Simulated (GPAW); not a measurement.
Planning a run of GPAW 26.7.0 on CuI (P6_3mc). The input:

```python
import json
import numpy as np
from gpaw.mpi import world
from gpaw.response.g0w0 import G0W0

gw = G0W0('full.gpw',
    filename='gw',
    kpts=[0],
    bands=(16, 20),
    ecut=48,
    nbands=86,
    integrate_gamma='WS',
    frequencies={'type': 'nonlinear', 'domega0': 0.1, 'omega2': 15.0},
    eta=0.1,
    nblocksmax=True)
gw.calculate()
res = {mode: {k: v for k, v in r.items() if k != 'sigma_eskwn'}
       for mode, r in gw.all_results.items()}

if world.rank == 0:
    with open('result.json', 'w') as f:
        json.dump(res, f, default=lambda x: x.tolist())
```

```sh
mpirun -n 4 gpaw python run.py
```

The stored states that it reads are on a 3×3×2 mesh. It takes space group P6_3mc (No. 186, hexagonal). The conventional cell has a = 4.310 Å, b = 4.310 Å, c = 7.090 Å, α = 90.00°, β = 90.00°, γ = 120.00°. Nearest to Cu lie 4 I at 2.62 to 2.73 Å. I has 4 Cu at 2.62 to 2.73 Å nearest. Farther neighbours and most contacts between anions are not listed.

**Question.** Estimate wall time and host memory on 4 MPI ranks of Arm Neoverse V2, shared host.

It took 19 s; on shared hardware allow 9.3 s to 37 s. Peak host memory was 1.3 GiB.

The screening grows as filled bands × empty bands × pairs of k points, times the square of the screening basis for the matrix.

[Paths, hosts, dates, memory and timing lines, banners, echoed tables and standing remarks are left out of the program output.]

[Logs are printed without paths, hosts, clocks, repeated set-up lines and the standing remarks that a program may print on its own settings, such as how far it seeks lower states.]

[Runs of the session that timed out or met a known fault of the program may be left out.]

[Hosts, paths, dates, database ids (printed as entryN), source tags and the programs' standing remarks are cut or masked in the printed files.]
